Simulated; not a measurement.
# Charge state +1 of Mn_B in BP (F-43m), part 2 of 2

One charge state (+1) of a substitutional impurity in BP (F-43m), run in a cell of 54 host atoms with 1 B taken out and 1 Mn put in.

Plane-wave PAW DFT, r2SCAN; relaxation and single points of a defect supercell at fixed charge in a uniform background.

So far: The starting structure; Relaxing the atoms, r2SCAN.

**3. Single point on the relaxed structure**

Level of this step: plane-wave PAW DFT, r2SCAN; single point of a charged defect supercell on the structure relaxed with r2SCAN; PAW set soft_1.

This run also reports how far each state near the gap is spread, and the spin density at the nuclei.

The input, qp1_M1.point/input.yaml:

```yaml
crystal:
  checkpoint: "../qp1_M1.relax.run"
  host: checkpoint
total_charge: 1
basis:
  ecutwfc: 500
  xc_grid: 2
hamiltonian:
  xc: r2scan
  pseudopotentials: { kind: paw, paw: { folder: soft_1 } }
kpoints:
  mp_grid: { grid: [2, 2, 2], shift: [0.5, 0.5, 0.5] }
magnetization:
  spin_polarized: true
  initial_magnetization: 1
  spin_locking: { lock_magnetization: hard }
scf:
  occupations: { method: fixed }
  max_iter: 80
output:
  forces: true
  eigenvalues: true
  charged_corrections:
    epsilon: 9.31
    static_epsilon: 9.42
    defect_position: [0.666667, 0.333333, 0.666667]
  eigenstates: { localisation: true }
  populations: true
  efg: {}
checkpoint:
  read: "../qp1_M1.relax.run"
  write: "../qp1_M1.point.run"
  compress: false
  write_wavefunctions: false
  write_every: 100000
```

Run with:

```console
> dft run input.yaml --threads 4 --pin off --max-ram 7536MiB --backend cpu --events-out ev --progress --plain --runs-dir out
```

Numbers of over 12 decimals in the logs are rounded to 6 here.

Output:

```text
[...]
crystal.checkpoint: the structure is that of <dir>, a `relax` run, at its step 5: its result, under r2scan at a charge of 1 e; 54 atoms read, 1 with a starting moment; crystal.structure_sha256 for this input is
[...]
Crystal: 54 atoms, lattice volume = 630.129 Å³
Basis set: ecut = 500 eV, 16049 PW (Γ), exchange–correlation on 144×144×144 points (8 copies of the dense FFT grid, shifted against one another)
Bands: 168, of which v1, the nominal top of the filled ones, is band 114 counted from 1 (113 counted from 0)
Symmetry: 1 space group operations
[...]
k-points: 4 of 8 (time reversal used)
[...]
Stability of the state it starts from, as read at its close in the collinear treatment: not read, because the mixer in use, unlike msr1, does not test its closes by its own steps (another_mixer); its run was given moments
Starting moments: Σ|m| = 1 μB on 1 of 54 sites; this step starts from the density that it was given
[...]
SCF iter   1: F=—  HF=-28504.388120 eV  |F-HF|=—  |Δ(HF+E_count)|=         —  Δρ=8.06e-7 (↑6.14e-7 ↓8.06e-7)  dr2=6.21e-9  dr2_τ=7.00e-11  dr2_m=3.93e-10  M=1.000 μB ∫|m|=1.705 μB  β_m=1.20  ethr=8.67e-12  ⟨swp⟩=3.5  Hψ=3166  notcnv=0
[...]
SCF iter   2: F=-28504.388120 eV  HF=-28504.388120 eV  |F-HF|=5.32e-9  |Δ(HF+E_count)|=   4.75e-9  Δρ=6.69e-7 (↑4.99e-7 ↓6.69e-7)  dr2=4.32e-9  dr2_τ=3.97e-11  dr2_m=1.20e-10  M=1.000 μB ∫|m|=1.705 μB  ethr=2.74e-12  ⟨swp⟩=3.0  Hψ=3176  notcnv=0
SCF 1 converged in 2 iterations: F = -28504.388120 eV  dr2 = 4.32e-9
[...]
this state was not tested for a lower state beside it, because the mixer in use, unlike msr1, does not test its closes by its own steps (another_mixer; see scf.mixing.algorithm and scf.lower_state_search)
SCF converged after 2 iterations
Magnetization: 1.0000 μB (114.0000 up, 113.0000 down)
Absolute magnetization: 1.7067 μB (∫|ρ↑−ρ↓|, with the PAW one-centre terms)
[...]
Per-site moments (μB) at R_I (Å): [(-0.000127157, 0.808072), (-0.00442564, 0.803550), (-0.000101412, 0.808136), [... 51 left out ...]
Free energy (F): -28504.388120 eV
[...]
Internal energy: -28504.388120 eV  (E = F + TS)
E sigma→0 (E₀):  -28504.388120 eV
Fermi energy:    9.441691 (↑ 8.990267, ↓ 9.441691) eV
[...]
--- Forces (eV/Å), atoms counted from 1 ---
  atom   1  B      0.00228261     0.00247544    -0.00013325
  atom   2  P     -0.00091545    -0.00289364     0.00051159
  [... 2 atoms left out ...]
  atom   5  B     -0.00171776    -0.00113578    -0.00096483
  [... 3 atoms left out ...]
  atom   9  B     -0.00090878    -0.00376848     0.00209728
  [... 12 atoms left out ...]
  atom  22  P     -0.00206647    -0.00215630    -0.00328047
  [... 1 atom left out ...]
  atom  24  P      0.00196875     0.00100485     0.00254371
  [... 3 atoms left out ...]
  atom  28  P      0.00318654    -0.00047234     0.00174390
  [... 6 atoms left out ...]
  atom  35  B      0.00051694    -0.00108287     0.00120193
  [... 4 atoms left out ...]
  atom  40  P      0.00108699     0.00500276     0.00092931
  atom  41  B      0.00002585     0.00576678     0.00173624
  [... 3 atoms left out ...]
  atom  45  B     -0.00025131     0.00087417     0.00335580
  [... 1 atom left out ...]
  atom  47  Mn    -0.00461773    -0.00719268    -0.00390686
  [... 7 atoms left out ...]
  max |Σ_I F_I| component: 4.66e-3 eV/Å
--- PAW observables at the nuclei: V_zz in 10²¹ V/m², potentials from the cell's mean, atoms counted from 1 ---
  [... 8 lines on atoms farther from the defect left out ...]
  atom   5  B  V_zz =    +0.291956   η = 0.4600   by run symmetry: allowed
            electrostatic potential = -325.963734 V   contact ρ = 485.133557 e/Å³   contact ρ_s (e/Å³): all electrons +0.069590, valence +0.073606
  [... 6 lines on atoms farther from the defect left out ...]
  atom   9  B  V_zz =    +0.171666   η = 0.4310   by run symmetry: allowed
[...]
atom  22  P  V_zz =    -1.009240   η = 0.1810   by run symmetry: allowed
[...]
atom  24  P  V_zz =    -1.287383   η = 0.2550   by run symmetry: allowed
[...]
atom  28  P  V_zz =    -1.286773   η = 0.1232   by run symmetry: allowed
[...]
atom  35  B  V_zz =    +0.292298   η = 0.4602   by run symmetry: allowed
[...]
atom  40  P  V_zz =    -1.285562   η = 0.1285   by run symmetry: allowed
[...]
atom  41  B  V_zz =    +0.194713   η = 0.8045   by run symmetry: allowed
[...]
atom  45  B  V_zz =    +0.322122   η = 0.6983   by run symmetry: allowed
[...]
atom  47  Mn V_zz =    +8.452432   η = 0.0564   by run symmetry: allowed
[...]
--- Charged-cell corrections in eV (Makov–Payne, q = +1.000 e, ε = 9.310 of the electrons, 9.420 with the ions) ---
[...]
E_corr1          = +0.260537  (monopole, q²α_M/2εL)
  F Makov-Payne    = n/a  (the rows are of the electrons' constant alone; dft place-levels tells what screens the charge)
[...]
--- Band table (eV; the first three rows and the last of 8) ---
[...]
[... further k-points left out ...]
--- Löwdin populations: 54 sites ---
  site symbol       q [e]    m [muB]
     0      B      3.6264    -0.0001
     1      P      4.2592    -0.0088
  [... 2 atoms left out ...]
     4      B      3.6281     0.0225
  [... 3 atoms left out ...]
     8      B      3.6412     0.0009
  [... 12 atoms left out ...]
    21      P      4.4812    -0.0816
  [... 1 atom left out ...]
    23      P      4.4887    -0.0765
  [... 3 atoms left out ...]
    27      P      4.4893    -0.0753
  [... 6 atoms left out ...]
    34      B      3.6281     0.0225
  [... 4 atoms left out ...]
    39      P      4.4892    -0.0753
    40      B      3.6406    -0.0016
  [... 3 atoms left out ...]
    44      B      3.6277     0.0197
  [... 1 atom left out ...]
    46     Mn     14.4594     1.3143
  [... 7 atoms left out ...]
  spilling = 0.008224 (of n_electrons = 227.000000)
```

It took 58 s on 4 threads of Arm Neoverse V1, shared host; peak memory 3.1 GiB; 3.8 min of CPU time.

From eigenstates.tsv, first k-point; energies on the run's zero. The participation number counts the atoms that a state is spread over, of 54; bands count from 0.

| spin | band | energy (eV) | occupation | participation | largest share on | share |
| --- | --- | --- | --- | --- | --- | --- |
| down | 107 | 8.202 | 1.00 | 45.9 | Mn47 | 0.06 |
| down | 108 | 8.254 | 1.00 | 44.0 | Mn47 | 0.07 |
| down | 109 | 8.391 | 1.00 | 45.3 | Mn47 | 0.07 |
| down | 110 | 9.011 | 1.00 | 43.3 | Mn47 | 0.06 |
| down | 111 | 9.056 | 1.00 | 45.1 | Mn47 | 0.06 |
| down | 112 | 9.160 | 1.00 | 2.2 | Mn47 | 0.67 |
| down | 113 | 9.855 | 0.00 | 2.3 | Mn47 | 0.65 |
| down | 114 | 10.700 | 0.00 | 6.0 | Mn47 | 0.38 |
| down | 115 | 11.194 | 0.00 | 6.3 | Mn47 | 0.36 |
| down | 116 | 11.381 | 0.00 | 10.1 | Mn47 | 0.28 |
| down | 117 | 11.449 | 0.00 | 51.6 | P16 | 0.03 |
| up | 108 | 8.139 | 1.00 | 30.0 | Mn47 | 0.14 |
| up | 109 | 8.239 | 1.00 | 43.6 | Mn47 | 0.06 |
| up | 110 | 8.331 | 1.00 | 46.0 | Mn47 | 0.05 |
| up | 111 | 8.513 | 1.00 | 3.1 | Mn47 | 0.56 |
| up | 112 | 8.984 | 1.00 | 44.4 | Mn47 | 0.05 |
| up | 113 | 8.990 | 1.00 | 44.0 | Mn47 | 0.05 |
| up | 114 | 10.362 | 0.00 | 6.1 | Mn47 | 0.36 |
| up | 115 | 10.954 | 0.00 | 6.6 | Mn47 | 0.34 |
| up | 116 | 10.981 | 0.00 | 6.8 | Mn47 | 0.33 |
| up | 117 | 11.418 | 0.00 | 52.2 | P2 | 0.03 |
| up | 118 | 11.438 | 0.00 | 51.8 | P16 | 0.03 |

Under r2SCAN at the first k-point of a 2×2×2 shifted mesh, the highest filled state is spin down, spread over 2 of 54 atoms, and the lowest empty one, 0.70 eV above it, is spin down, spread over 2 of 54 atoms.

Löwdin populations of the atoms near the centre, and their excess over far atoms of the same element, which can also hold differences between inequivalent host sites (the log counts sites from 0):

| atom | distance from the centre (Å) | electrons | excess |
| --- | --- | --- | --- |
| Mn47 | 0.02 | 14.459 | - |
| P40 | 2.13 | 4.489 | 0.217 |
| P28 | 2.13 | 4.489 | 0.217 |
| P24 | 2.14 | 4.489 | 0.216 |
| P22 | 2.15 | 4.481 | 0.209 |
| B45 | 3.22 | 3.628 | 0.002 |
| B5 | 3.22 | 3.628 | 0.002 |
| B9 | 3.23 | 3.641 | 0.015 |

The largest moments in the atoms' spheres: Mn47 1.10, P22 -0.03, P24 -0.02, P40 -0.02, P28 -0.02, B5 0.01 μB.

Contact couplings A = (2/3) μ0 ge μB gN μN ρs / (2S h), for each element's most abundant magnetic isotope:

| atom | isotope | distance from the centre (Å) | contact spin density (e/Å³) | A (MHz) |
| --- | --- | --- | --- | --- |
| P22 | 31P | 2.15 | -0.373 | -100.1 |
| P24 | 31P | 2.14 | -0.354 | -95.0 |
| P40 | 31P | 2.13 | -0.349 | -93.7 |
| P28 | 31P | 2.13 | -0.349 | -93.7 |
| Mn47 | 55Mn | 0.02 | -0.196 | -32.1 |
| P2 | 31P | 4.94 | -0.0838 | -22.5 |
| P32 | 31P | 4.94 | -0.0838 | -22.5 |
| P4 | 31P | 4.94 | -0.0750 | -20.1 |
| P34 | 31P | 4.94 | -0.0750 | -20.1 |
| B45 | 11B | 3.22 | 0.0701 | 14.9 |

From the caveats of place-levels on the r2SCAN run of this state at a 2×2×2 shifted mesh, each cut to its opening words:

- charge +1 (1 μB): its alignment with the host at atomic sites is doubtful: the mean over the far sites moves by -0.1076 eV from their farther parts to their nearer, more than [...]
- charge +1 (1 μB): flagged: stability check not made

**4. Summary of results**

* charge: +1
* total moment: 1.00 μB, locked in the input
* energy over the lowest state of this charge, uncorrected: 0.14 eV
* energy gained in the first finished relaxation of this state as set up: 3.08 eV, from the randomly displaced start
* largest displacement from the ideal sites: 0.19 Å
* neighbours of Mn47: P 2.13, P 2.14, P 2.14, P 2.14, B 3.21, B 3.22, B 3.23, B 3.23, B 3.23, B 3.24, B 3.24, B 3.24, B 3.24, B 3.25 Å
* correction by place-levels, image charge and alignment (r2SCAN): 0.41 eV
* move of Mn47 off its site: 0.02 Å
* highest filled state at the first k-point: spin down, spread over 2 of 54 atoms
* lowest empty state at the first k-point: 0.70 eV above it, spin down, spread over 2 of 54 atoms
* largest moment in an atom's sphere: 1.10 μB on Mn47
* largest contact hyperfine coupling: -100 MHz (31P, P22)

At charge +1 the cell relaxes by 3.08 eV from its start (a figure that depends in part on that start) in its first finished relaxation; after the last one (r2SCAN) atoms stand up to 0.19 Å from the ideal sites; at the first k-point the highest filled state is spread over 2 of 54 atoms and the lowest empty one lies 0.70 eV above it. place-levels (r2SCAN) holds charge +1 at 3 μB (lowest) and 1 μB (0.13 eV over the lowest), and puts (+1/0) at 0.11 eV above the valence top, with a gap of 1.41 eV. Another run of this charge, with another spin or start, lies 0.14 eV lower under r2SCAN at a 2×2×2 shifted mesh, a margin that sampling or further relaxation can turn. The energy fell by 3.080 eV from the randomly displaced start; against the sites as typed, P22 ends farthest off, by 0.19 Å, once the mean shift is taken out. Keep in mind: r2SCAN makes the gap too small and tends to spread out bound carriers.

[Logs are printed without paths, hosts, clocks, repeated set-up lines and the standing remarks that a program may print on its own settings, such as how far it seeks lower states.]

[Hosts, paths, dates, database ids (printed as entryN), source tags and the programs' standing remarks are cut or masked in the printed files.]

[A defect's name tells the site on which it was built; relaxed atoms can leave that site.]

[For some hosts the program warned that the k-mesh of the response run may be too coarse for force constants and the static dielectric constant; such warnings are not shown here.]
